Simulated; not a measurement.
Records of electronic-structure calculations.

```
! title: Polarisability and absorbance of two-dimensional MgVCl2O
! method: DFT, PBE+U, plane-wave PAW, default files, scalar-relativistic, independent-particle optical response without local fields (and 2 further levels or steps)
! program: unnamed code
! settings of one run: response mesh 10×10×1, line width 0.1 eV, cutoff 420 eV, Gaussian occupations, smearing width 0.02 eV, geometry relaxed, collinear spin, starting moments 2 0 0 0 0 μB
! cost: 3 runs, 5.1 min in all on 4 threads of Intel Xeon Platinum 8488C (Sapphire Rapids), shared host (the runs of this entry)
! notes: The run is spin-polarised, with a total moment of 3.00 μB a cell (absolute 3.12). Values taken over the cell’s volume include its vacuum. The program’s warnings: optics gap not shown off mesh. Excitons and phonon-assisted transitions are missing, and so are local fields. The magnetic state comes from one start and need not be the lowest.
! gap on the path: 2.62 eV
! static polarisability along x: 1.16 Å
! onset (0.5 % absorbance, or the direct gap if higher): 4.53 eV
! strongest absorbance peak: 8.82 eV
! peak absorbance: 12.7 %
CELL_PARAMETERS angstrom
4.30705 0.00000 0.00000
0.00000 3.92168 0.00000
0.00000 0.00000 30.37702
ATOMIC_POSITIONS crystal
V 0.49947 0.00000 0.31695
Cl 0.49935 0.50000 0.37091
Cl 0.49961 0.50000 0.26277
Mg 0.99939 0.50000 0.31652
O 0.99955 0.00000 0.31675
```

[Logs are printed without paths, hosts, clocks, repeated set-up lines and the standing remarks that a program may print on its own settings, such as how far it seeks lower states.]

[Hosts, paths, dates, database ids (printed as entryN), source tags and the programs' standing remarks are cut or masked in the printed files.]
